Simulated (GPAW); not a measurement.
BeS (F-43m): refractive index against wavelength

The refractive index of BeS (F-43m) below the direct gap (5.64 eV on the mesh) is read from one computed spectrum, n = √(Re ε).

It takes space group F-43m (No. 216, cubic). The conventional cell has a = 4.850 Å, b = 4.850 Å, c = 4.850 Å, α = 90.00°, β = 90.00°, γ = 90.00°. S on site c has 4 Be at 2.10 Å as nearest neighbours. Around Be on site a lie 4 S at 2.10 Å.

Method: GPAW 26.7.0, PBE, RPA, k-mesh 12×12×12, local fields up to 50 eV, Lorentzian half width 0.15 eV.

Launch of the response step: `OMP_NUM_THREADS=1 python df.py`. The run took 31 s, its band step included, on 1 thread of Intel(R) Xeon(R) Processor @ 2.70GHz (shared host).

```
wavelength (nm)  photon energy E (eV)       n
            700                 1.771  2.2730
            633                 1.959  2.2848
            532                 2.331  2.3129
            450                 2.755  2.3538
            405                 3.061  2.3902
            365                 3.397       ?
            308                 4.025  2.5610
```

In the single-oscillator model n² − 1 = E₀E_d/(E₀² − E²), so 1/(n² − 1) = E₀/E_d − E²/(E₀E_d) is linear in E².

Working, on the rows shown:

| x = E² (eV²) | y = 1/(n² − 1) |
| --- | --- |
| 3.13716 | 0.240008 |
| 3.83641 | 0.236949 |
| 5.43137 | 0.229911 |
| 7.59115 | 0.220246 |
| 9.37179 | 0.212177 |
| 16.2043 | 0.179897 |

Means: x̄ = 7.5954, ȳ = 0.21986. Σ(x − x̄)(y − ȳ) = -0.5335, Σ(x − x̄)² = 116. Slope = -0.5335 / 116 = -0.004601; intercept = ȳ − slope · x̄ = 0.25481. Turned back into n, the line misses the rows shown by at most 0.0023.

Problem. Fill in the last column of the withheld row.

Solution. At x = 11.538 the line gives y = 0.20172, that is 2.4408. The run gave 2.4385, so the interpolation is off by 0.0023, 0.8 % of the range in the table.

Refitted with all rows, the slope is -0.004589 and the intercept 0.25478. These give E₀ = √(intercept/−slope) = 7.45 eV and E_d = E₀/intercept = 29.2 eV; E₀ is 1.3 times the direct gap. The electronic limit at long wavelengths, without lattice vibrations, is n = √(1 + 1/intercept) = 2.219. The cell comes from an older database entry, whose edges can be off by a per cent or so. Excitons are left out; PBE gaps are as a rule too small. The values come from a sum over the points of one k-mesh and carry its error, which grows as the direct gap shrinks. The local-field cutoff holds few shells of reciprocal vectors for this small cell, so ε∞ can read a few per cent high.

[Logs are printed without paths, hosts, clocks, repeated set-up lines and the standing remarks that a program may print on its own settings, such as how far it seeks lower states.]
